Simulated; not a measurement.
# CaSi2 with a Si vacancy: spectral function in the small cell's zone, part 2 of 2

How much of the parent's band structure survives the defect in CaSi2 with a Si vacancy?

DFT, PBEsol, plane-wave PAW, default files, scalar-relativistic.

So far. Step 2 (The host crystal): The run ends at a pressure of -1.49 GPa, with forces up to 0.073 eV/Å.

## 4. Unfolding onto the small cell

The supercell folds the bands of 8 small cells together. Projecting each state on the small cell's wave vectors undoes that and gives the initial-state part of what angle-resolved photoemission maps, without matrix elements.

input.yaml

```yaml
crystal:
  lattice:
    - [0.0, 6.648063876, 0.0]
    - [-7.6765229368, 2.216021292, -5.2785132902]
    - [-7.6765229368, -2.216021292, 5.2785132902]
  atoms:
    - { symbol: Ca, position: [-0.0037106488, 0.7441454801, 0.7465061919] }
    - { symbol: Ca, position: [0.5096865486, 0.8737128476, 0.8762871524] }
    - { symbol: Ca, position: [0.0007382823, 0.5000218391, 0.4971656741] }
    - { symbol: Ca, position: [0.497246732, 0.6246580358, 0.6242211654] }
    - { symbol: Ca, position: [0.0007382823, 0.2528343259, 0.2499781609] }
    - { symbol: Ca, position: [0.49570671, 0.3826326252, 0.3673673748] }
    - { symbol: Ca, position: [-0.0037106488, 0.0034938081, 0.0058545199] }
    - { symbol: Ca, position: [0.497246732, 0.1257788346, 0.1253419642] }
    - { symbol: Si, position: [0.1986597148, 0.457440273, 0.0442818986] }
    - { symbol: Si, position: [0.6955930412, 0.5799462231, 0.1700537769] }
    - { symbol: Si, position: [0.1978764074, 0.2004636, 0.7958214444] }
    - { symbol: Si, position: [0.6940478767, 0.3307513734, 0.9200918355] }
    - { symbol: Si, position: [0.1978764074, 0.9541785556, 0.5495364] }
    - { symbol: Si, position: [0.700949792, 0.0781925129, 0.6718074871] }
    - { symbol: Si, position: [0.1986597148, 0.7057181014, 0.292559727] }
    - { symbol: Si, position: [0.6940478767, 0.8299081645, 0.4192486266] }
    - { symbol: Si, position: [0.8053698785, 0.5451542571, 0.9567624857] }
    - { symbol: Si, position: [0.804024747, 0.2952740067, 0.7048215597] }
    - { symbol: Si, position: [0.3000983906, 0.4178196881, 0.8304095202] }
    - { symbol: Si, position: [0.804024747, 0.0451784403, 0.4547259933] }
    - { symbol: Si, position: [0.3062006974, 0.1696096885, 0.5803903115] }
    - { symbol: Si, position: [0.8053698785, 0.7932375143, 0.2048457429] }
    - { symbol: Si, position: [0.3000983906, 0.9195904798, 0.3321803119] }
kpoints:
  mp_grid: { grid: [6, 4, 4] }
scf:
  occupations: { method: fermi_dirac, width: 0.05 }
  n_extra_bands: 27
hamiltonian:
  xc: pbesol
  pseudopotentials: { kind: paw }
output:
  forces: true
  stress: true
  dos:
    projected:
      site_lists:
        Ca: [0, 1, 2, 3, 4, 5, 6, 7]
        Si: [8, 9, 10, 11, 12, 13, 14, 15, 16, 17, 18, 19, 20, 21, 22]
    de: 0.05
    e_range: [-30, 12]
    method: { smearing: { sigma: 0.1, scheme: gaussian } }
  eigenstates:
    kpoints:
      - [0.0, 0.0, 0.0]
      - [0.0, -0.08333333, 0.08333333]
      - [0.0, -0.16666667, 0.16666667]
      - [0.0, -0.25, 0.25]
      - [0.0, -0.33333333, 0.33333333]
      - [0.0, -0.41666667, 0.41666667]
      # [... 38 more points ...]
      - [-0.38601575, 0.46200525, 0.38601575]
      - [-0.5, 0.5, -0.5]
    e_range: [-9.0, 4.0]
    unfold: { supercell_matrix: [[1, 1, -2], [-2, 2, -1], [-2, 2, 1]] }
```

Run with:

```
$ dft run input.yaml --threads 2 --pin off --max-ram 6144MiB --backend cpu --events-out ev --progress --plain --runs-dir out
```

Numbers of over 12 decimals in the logs are rounded to 6 here.

The log of the run:

```text
[...]
Crystal: 23 atoms, lattice volume = 538.767 Å³
Basis set: ecut = 420 eV, 10503 PW (Γ), exchange–correlation on 90×144×144 points (8 copies of the dense FFT grid, shifted against one another)
Bands: 97, of which v1, the nominal top of the filled ones, is band 70 counted from 1 (69 counted from 0)
Symmetry: 2 space group operations
[...]
k-points: 34 of 96 (time reversal used)
[...]
SCF iter   1: F=—  HF=-23679.598147 eV  |F-HF|=—  |Δ(HF+E_count)|=         —  Δρ=3.06e-3  dr2=1.15e-1  ethr=1.77e-3  ⟨swp⟩=7.9  Hψ=15588  notcnv=0  defer=327
[...]
SCF iter   8: F=-23679.579150 eV  HF=-23679.579150 eV  |F-HF|=1.39e-8  |Δ(HF+E_count)|=   4.05e-8  Δρ=1.35e-6  dr2=2.71e-8  ethr=7.14e-11  ⟨swp⟩=16.4  Hψ=18461  notcnv=0
SCF 1 converged in 8 iterations: F = -23679.579150 eV  dr2 = 2.71e-8
[...]
NSCF: frozen V_eff on 46 k-points
SCF converged after 8 iterations
Free energy (F): -23679.579150 eV
[...]
Internal energy: -23679.504677 eV  (E = F + TS)
E sigma→0 (E₀):  -23679.541914 eV
Entropy (-TS):   -0.074473 eV (-3.238 meV/atom)
Fermi energy:    6.742696 eV
[...]
--- Forces (eV/Å), atoms counted from 1 ---
  atom   1  Ca    -0.00387382    -0.01129067    -0.00304021
  atom   2  Ca     0.00000000     0.00709073     0.00271617
  atom   3  Ca    -0.00935523    -0.00873567     0.00507354
  atom   4  Ca     0.00004897     0.00859583     0.00674613
  atom   5  Ca     0.00935523    -0.00873567     0.00507354
  atom   6  Ca     0.00000000     0.00199706    -0.00553714
  atom   7  Ca     0.00387382    -0.01129067    -0.00304021
  atom   8  Ca    -0.00004897     0.00859583     0.00674613
  atom   9  Si     0.01262990     0.02360744    -0.02503561
  atom  10  Si     0.00000000     0.01881175    -0.01770444
  atom  11  Si     0.01164855    -0.00046743    -0.00955819
  atom  12  Si    -0.00260972    -0.00551550     0.00025678
  atom  13  Si    -0.01164855    -0.00046743    -0.00955819
  atom  14  Si     0.00000000     0.00311251    -0.00199727
  atom  15  Si    -0.01262990     0.02360744    -0.02503561
  atom  16  Si     0.00260972    -0.00551550     0.00025678
  atom  17  Si    -0.01182651    -0.00369340     0.01388038
  atom  18  Si     0.00980160     0.00135093     0.00222544
  atom  19  Si    -0.00844696    -0.01686832     0.01539047
  atom  20  Si    -0.00980160     0.00135093     0.00222544
  atom  21  Si     0.00000000    -0.00499626     0.01064189
  atom  22  Si     0.01182651    -0.00369340     0.01388038
  atom  23  Si     0.00844696    -0.01686832     0.01539047
  max |Σ_I F_I| component: 1.78e-5 eV/Å
--- Stress (GPa, compression-positive) ---
       -1.221364       0.000000       0.000000
        0.000000      -1.059850       0.064497
        0.000000       0.064497      -2.928187
  P = ⅓ Tr σ = -1.7365 GPa (-17.365 kbar)
--- Band table (eV; the first three rows and the last of 34) ---
  k-point 0: bands = [... 66 lower, 5.5910, 6.4159, 6.7576, 6.8941, 6.9868, 7.0718, 7.1488, 7.1930, ... 23 higher]
  k-point 1: bands = [... 66 lower, 5.7357, 6.2128, 6.5584, 6.8079, 6.8975, 7.1327, 7.2421, 7.3838, ... 23 higher]
  k-point 2: bands = [... 66 lower, 5.9192, 5.9236, 6.1668, 6.4842, 6.9019, 7.1887, 7.3029, 7.4987, ... 23 higher]
  k-point 33: bands = [... 66 lower, 5.7521, 5.9742, 6.2546, 6.6916, 6.7144, 7.0266, 7.0850, 7.5375, ... 23 higher]
```

The job ended after 6.2 min (2 threads of Arm Neoverse V1, shared host; peak memory 2.3 GiB).

This step gave:

```yaml
free_energy: -23679.5791 eV
pressure: -1.736 GPa
zero_of_energy: Fermi level
share_of_occupied_states_in_no_projected_shell: 0.0245 of the occupied states in the window
dos_at_the_fermi_level: 9.179 states/eV/cell
```

A(k,E), total over k along the path and E. Zero: Fermi level.

Ten even steps from '_' (0.01 eV⁻¹) to '@' (3.42 eV⁻¹), each cell a mean:
```
@@==..--++----::::==--==++--____::--++@@@@**--..____..____::
++**++--==++****++--::::..::______::++====++--....::--::..--
..::++####==--==--..______........--::......--::::::__..--..
____..::--====::::::________::::::::________..--..____..--__
__....--==--..____..::::..__..::::..__________..--..::::....
----==**++--::........::--------::____::::..____..::::..__::
....::..........__________............::::..______________..
....--....::....::..________....::........::......__________
--==::......::__..::::::::--------==----::--==::--::::::::::
::..______....::____::--======--::::==--::====..::====--::--
::________..........::::....--==::::::::::::--==::..::::::::
____________....::--..____......::::..______..::::____..::::
..____________::----..__..::__________....______....__..::..
..____________......----::__________::....::..__..::--::____
..::______________________________........__..______________
____::..__..--::..______________....__________..____________
______::--::____..______________..____________....__________
__________________::________....________________..________..
__________________......::::::..__________________......::::
____________________::==::....____________________::==--....
__________________..::::::..______________________::::::....
__________________::____..::....________________....____::::
```
Columns: k along the path (Å⁻¹) from 0 to 4.83 (not evenly spaced); rows upwards: E (eV) from -8.7 to 3.25.

Peaks of A(k,E) at the labelled points: for each region the eleven nearest the zero at most, each over 6 % of that point's highest, less those above the energy where the solved bands run out; weight and spread sum the levels within three half widths or 0.3 eV, so near peaks share levels. Peaks of the spectral function, the first 40 of 73 rows:

```tsv
point	weight on	E (eV)	A (1/eV)	weight near the peak	rms spread of levels (eV)
Γ	total	-4.38	1.168	0.648	0.145
Γ	total	-3.6	0.63	0.423	0.259
Γ	total	-2.3	1.742	0.798	0.047
Γ	total	-1.16	1.435	0.915	0.142
Γ	total	0.1	1.465	1.084	0.215
Γ	total	3.08	4.807	2.908	0.143
T	total	-5.66	1.998	0.938	0
T	total	-1.34	0.784	0.681	0.195
T	total	-1.06	0.951	0.647	0.165
T	total	0.4	3.148	2.202	0.166
T	total	0.68	2.423	2.368	0.211
T	total	1.32	1.08	0.493	0.164
T	total	2	3.77	2.229	0.13
T	total	2.78	1.706	0.894	0.186
H_2	total	-6.8	0.747	0.725	0.205
H_2	total	-5.76	0.211	0.073	0.049
H_2	total	-4.06	1.704	0.899	0.085
H_2	total	-3.36	0.272	0.077	0.219
H_2	total	-2.52	1.245	1.002	0.181
H_2	total	-1.46	1.399	0.834	0.134
H_2	total	-0.28	0.245	0.054	0
H_2	total	0.32	0.721	0.265	0.063
H_2	total	0.78	1.712	0.779	0.044
H_2	total	2.78	1.678	1.017	0.15
H_0	total	-8.04	1.169	0.514	0.043
H_0	total	-7.42	1.504	1.16	0.156
H_0	total	-7.12	1.557	1.176	0.16
H_0	total	-5.98	0.18	0.053	0
H_0	total	-5	0.175	0.053	0.126
H_0	total	-4.08	1.825	0.872	0.047
H_0	total	-2.46	1.67	0.958	0.163
H_0	total	-1.58	1.42	0.907	0.14
H_0	total	0.74	1.611	0.952	0.163
H_0	total	2.66	1.637	0.999	0.149
L	total	-8.62	1.062	0.487	0
L	total	-7.64	0.773	0.33	0
L	total	-6.82	1.124	0.763	0.197
L	total	-6.42	0.754	0.763	0.197
L	total	-2.18	2.228	1.508	0.146
L	total	-1.58	1.869	1.295	0.251
```

The DOS has structure finer than the step of the table below, so its rows give means over 2 eV, whole bins alone (the curve runs from -24.0 to 3.02 eV). Peaks (eV: height): total -21.8: 122, -1.4: 19.3; Si 3p -2.2: 12.3, -1.4: 15.4, -0.1: 6.37, 2.2: 6.17; Si 3s -9.6: 5.07, -8.9: 5.60, -8.5: 5.52, -6.7: 4.69; Ca 3d* 1.5: 6.66, 2.6: 12.5; Ca 4s -5.1: 0.983, -1.2: 1.23, 0.4: 1.30, 2.2: 1.76.

* holds the states left over by the projection beside any projected weight of its own. Table of DOS by E, zero at the Fermi level; means over each step; values in states/eV/cell:

```tsv
E (eV)	total	Si 3p	Si 3s	Ca 3d*	Ca 4s	Ca 4p	Ca 3p
-22	24.0	0.204	0.0324	0	0.0252	0	23.7
-20	0	0	0	0	0	0	0
-18	0	0	0	0	0	0	0
-16	0	0	0	0	0	0	0
-14	0	0	0	0	0	0	0
-12	0.00604	5.0e-4	0.00432	1.4e-5	0.00119	1.8e-5	0
-10	4.38	0.874	3.12	0.0146	0.336	0.0313	0
-8	3.98	1.16	2.68	0.0264	0.0989	0.0220	0
-6	5.14	2.17	2.65	0.0628	0.227	0.0241	0
-4	6.86	5.24	1.00	0.117	0.459	0.0460	0
-2	14.0	11.7	0.787	0.779	0.653	0.0887	0
0	8.82	4.81	0.575	2.65	0.770	0.0183	0
2	14.9	4.55	1.24	7.98	1.10	0.0109	0
```

Simulated valence spectra by photon energy, shown to 13 eV, since a deeper line would dwarf them at some energies; the 100 % can be that line's tail at the edge; this run's widths, added to any smearing of the DOS itself: Gaussian 0.6 eV, Lorentzian 0.1 eV. Intensity against binding energy, zero at the Fermi level; values in % of the maximum within 13 eV:

```tsv
binding energy (eV)	21.2 eV	60 eV	1486.7 eV	5414.7 eV	9251.7 eV
-1.0	1.06	1.01	0.874	0.567	0.516
-0.5	5.36	4.50	3.06	1.97	1.80
0.0	38.4	31.2	19.9	12.9	11.8
0.5	57.3	48.6	32.1	20.5	18.9
1.0	88.3	83.2	58.6	35.0	31.5
1.5	91.2	95.7	74.1	43.1	38.1
2.0	56.4	70.8	61.6	34.8	30.3
2.5	47.1	66.7	63.4	36.3	31.8
3.0	39.4	59.4	62.5	38.7	34.8
3.5	31.1	49.0	53.9	34.4	31.4
4.0	17.0	28.0	33.5	22.4	20.6
4.5	11.3	19.5	42.0	37.9	37.3
5.0	15.4	27.4	70.5	67.5	67.2
5.5	13.9	25.1	67.0	64.3	64.0
6.0	11.8	22.0	60.6	58.0	57.5
6.5	14.1	27.2	75.4	72.1	71.4
7.0	10.5	20.7	59.1	56.7	56.2
7.5	9.02	18.4	57.6	56.5	56.3
8.0	7.06	14.8	48.8	48.3	48.2
8.5	11.6	24.9	85.3	85.1	85.0
9.0	13.1	28.4	98.5	98.6	98.6
9.5	11.7	25.8	91.5	92.1	92.3
10.0	10.3	22.9	84.6	85.9	86.3
10.5	7.45	16.7	64.6	66.3	66.8
11.0	2.63	5.88	23.3	24.0	24.2
11.5	-	0.821	3.17	3.04	3.01
12.0	-	0.366	1.41	1.21	1.15
12.5	-	0.269	1.08	0.845	0.785
```

Maxima picked by a test of local sharpness, so broad peaks and shoulders can be missing; peaks within 0.45 eV of a curve's cut are left out. Valence peaks, by row:

```tsv
photon energy (eV)	binding energy (eV)	height (% of the maximum within 13 eV)	main shell	its share (%)
21.2	8.85	13.36	Si 3s	60.36
21.2	6.55	14.26	Si 3s	41.22
21.2	5.1	15.82	Si 3p	37.15
21.2	1.25	100	Ca 3d*	69.45
60	21.9	350	Ca 3p	99.2
60	8.85	28.94	Si 3s	71.72
60	6.6	27.62	Si 3s	54.9
60	5.15	28.22	Si 3s	47.09
60	1.35	100	Si 3p	58.95
1487	21.9	2797	Ca 3p	99.85
1487	8.85	100	Si 3s	92.55
1487	7.5	57.9	Si 3s	90.5
1487	6.6	76.81	Si 3s	88.04
1487	5.15	73.58	Si 3s	80.55
1487	2.6	63.63	Si 3p	64.5
1487	1.4	75.28	Si 3p	63.32
5415	21.9	1295	Ca 3p	99.76
5415	8.85	100	Si 3s	96.08
5415	7.5	56.77	Si 3s	95.81
5415	6.6	73.37	Si 3s	95.68
5415	5.15	70.62	Si 3s	87.12
5415	3.1	38.8	Si 3s	53.78
5415	1.4	43.99	Si 3s	45.88
9252	21.9	900.1	Ca 3p	99.67
9252	8.9	100	Si 3s	96.51
9252	7.5	56.54	Si 3s	96.7
9252	6.6	72.67	Si 3s	97.1
9252	5.15	70.43	Si 3s	87.81
9252	3.15	35.09	Si 3s	59.49
9252	1.35	39.09	Si 3s	51.25
```

The intensity has structure finer than the step of the table below, so its rows give means over 1 eV, whole bins alone (the curve runs from -24.0 to 1.43 eV). Peaks (eV: height): Si K-beta -1.5: 100.0; Si K-beta, E along x -2.2: 82.4; Si K-beta, E along y -2.3: 84.7; Si K-beta, E along z -1.3: 166; Si L2,3 -8.9: 99.9, -7.5: 57.8, -6.6: 75.7, -5.2: 64.9.

Shapes are the site's partial DOS without matrix elements, which overweights lines from ligand s bands. Table of intensity by emission energy less the core level's binding energy, zero at the Fermi level; means over each step; values in % of the unpolarised maximum:

```tsv
emission energy less the core level's binding energy (eV)	Si K-beta	Si K-beta, E along x	Si K-beta, E along y	Si K-beta, E along z	Si L2,3
-23	0.472	0.326	0.326	0.763	0.0314
-22	2.50	1.67	1.67	4.18	1.41
-21	0.711	0.516	0.514	1.10	0.0938
-20	0.217	0.181	0.181	0.287	0.00851
-19	0.182	0.164	0.164	0.218	0.00936
-18	0.189	0.177	0.177	0.213	0.0112
-17	0.212	0.203	0.203	0.229	0.0139
-16	0.248	0.242	0.242	0.258	0.0180
-15	0.300	0.298	0.299	0.303	0.0245
-14	0.381	0.386	0.386	0.368	0.0359
-13	0.518	0.538	0.538	0.476	0.0601
-12	0.840	0.890	0.885	0.744	0.158
-11	2.83	2.91	2.88	2.70	24.1
-10	8.47	10.1	10.3	5.06	80.3
-9	12.2	16.4	16.2	4.02	92.3
-8	10.8	15.1	14.5	2.61	53.0
-7	15.9	21.7	22.9	3.09	58.0
-6	19.1	23.7	23.2	10.5	57.0
-5	23.9	19.3	18.9	33.6	54.2
-4	46.0	42.7	43.3	52.0	15.4
-3	83.5	73.5	73.5	103	19.7
-2	95.0	79.7	79.1	126	17.2
-1	76.8	46.7	48.2	135	14.9
0	26.8	18.3	18.3	40.6	6.49
```

Window up to 3.0 eV. Shell moments, by row:

```tsv
element	shell	occupied states an atom	centre of occupied part (eV)	rms width of occupied part (eV)	centre up to the window's top (eV)	rms width up to the window's top (eV)
Ca	4s	0.5132	-4.415	3.767	-1.707	4.149
Ca	3p	5.933	-21.92	0.1465	-21.92	0.1465
Ca	4p	0.05573	-4.439	3.045	-3.986	3.327
Si	3s	1.403	-7.171	2.765	-5.96	4.02
Si	3p	3.192	-3.283	2.874	-2.188	3.277
Ca	3d*	0.38	-1.765	1.76	1.439	1.578
```

Table of broadened DOS, unweighted empty DOS by E, zero at the Fermi level; read off at these points:

E (eV), broadened DOS, unweighted empty DOS (states/eV/cell) and a bar:
```
    -0.93        0.0 
    -0.82        0.0 
    -0.72        0.0 
    -0.62        0.1 
    -0.53        0.2 
    -0.42        0.5 #
    -0.33        0.9 ##
    -0.23        1.7 ###
    -0.12        2.8 #####
    -0.03        4.1 #######
     0.07        5.6 #########
     0.17        7.0 ###########
     0.28        8.2 #############
     0.38        9.2 ###############
     0.47       10.0 ################
     0.57       10.6 #################
     0.68       11.0 ##################
     0.78       11.2 ##################
     0.88       11.3 ##################
     0.97       11.2 ##################
     1.07       11.0 ##################
     1.18       10.9 ##################
     1.27       10.8 #################
     1.38       10.8 ##################
     1.48       11.0 ##################
     1.57       11.3 ##################
     1.68       11.7 ###################
     1.77       12.3 ####################
     1.88       13.2 #####################
     1.98       14.3 #######################
     2.08       15.5 #########################
     2.17       16.7 ###########################
     2.27       17.7 #############################
     2.38       18.5 ##############################
```

The spectra weight each projected shell by its atomic cross section (Dirac–Hartree–Slater) and angular factor, for unpolarised light with the analyser at 54.7° from the beam. Broadening, on top of any smearing of the DOS itself: a Gaussian of 0.6 eV and a Lorentzian of 0.1 eV plus 0 times the binding energy (full widths), Fermi edge at 300 K. Curves are cut 10 eV under the photon energy, above any shell that the free atom's threshold puts out of reach, or at the lower edge of the window: 11.2 eV at 21.2 eV, 24 eV at 60 eV, 24 eV at 1486.7 eV, 24 eV at 5414.7 eV and 24 eV at 9251.7 eV. A star in tables and legends marks shells that hold the states left over by the projection (2.5 % of the filled ones), a stand-in for orbitals that the files don't project on. Dipole terms alone, which is rough above 3 keV; no background, satellites or final-state effects.

How the area divides among the shells (%):

```tsv
shell	21.2 eV	60 eV	1486.7 eV	5414.7 eV	9251.7 eV
Ca 4s	1.7	0.7	1.0	2.4	3.4
Ca 3p	0.0	40.9	77.0	64.3	56.3
Si 3s	13.5	15.2	15.9	29.8	37.7
Si 3p	35.0	31.7	6.0	3.4	2.6
Ca 3d*	49.8	11.5	0.1	0.0	0.0
```

States with weight above 0.08 nearest the zero at T of the zone, within the window kept, -9.0 to 3.3 eV (levels that the program groups as degenerate share a row):

```tsv
E (eV)	weight, total
-1.36	0.16
-1.06	0.10
-1.04	0.27
0.25	0.19
0.38	0.62
0.43	0.59
0.70	0.75
1.03	0.17
1.30	0.11
1.38	0.13
```

The largest force component on a free atom is 0.025 eV/Å, so the atoms are at rest for these settings too. At the Fermi level the DOS is 9.18 states/eV a cell.

## 5. Results

* least gap of the main run, on its meshes and path: under 0.05 eV or none
* weight of the stored levels near the edges (6 eV each way at most) held by levels of under half a state: 69 %, in 31.0 levels a point
* strongest listed peak within 13 eV of the zero, at 1486.7 eV: 8.8 eV binding, mostly Si 3s
* strongest listed peak within 13 eV of the zero, at 21.2 eV: 1.2 eV binding, mostly Ca 3d*

In CaSi2 with a Si vacancy, 6 % of the unfolded weight of the stored levels near the edges (6 eV each way at most) lies in levels of weight 0.8 or more, which follow one band of the small cell, and 69 % in levels under 0.5 (counting the strongest levels, 40 or so a point); close or degenerate levels can share a band's weight without a visible splitting, and the cell has no clear gap on its mesh. At 21.2 eV the valence spectrum has its highest listed peak within 10.8 eV at 1.2 eV (Ca 3d*). At 1486.7 eV the valence spectrum has its highest listed peaks within 13 eV at 1.4 eV (Si 3p), 2.6 eV (Si 3p), 5.2 eV (Si 3s), 6.6 eV (Si 3s) and 8.8 eV (Si 3s), and the deeper Ca 3p line at 21.9 eV is higher still (without the spin–orbit splitting that a measurement shows). The shell named is the one with most of the intensity, cross sections included, not always the one with most states there. In the main run, from 1486.7 eV towards hard X-rays the Si 3s share grows by 22 points, as its cross section falls more slowly with photon energy than those of the shells it gains on. The structure comes from a computed Materials Project entry, not from a measurement. Point labels of the unfolded spectra are those of the small cell's ideal zone; band tables of other cells use their own zones, and a strained cell shifts the points a little. One cell of 23 atoms and one direction of each star were sampled; over many such cells the split levels would merge into broadened bands.

[Logs are printed without paths, hosts, clocks, repeated set-up lines and the standing remarks that a program may print on its own settings, such as how far it seeks lower states.]

[Hosts, paths, dates, database ids (printed as entryN), source tags and the programs' standing remarks are cut or masked in the printed files.]

[Maps of the electrostatic potential energy from the program leave out the sawtooth potential of an applied field or a dipole correction, so their vacuum need not be flat; work functions include it.]
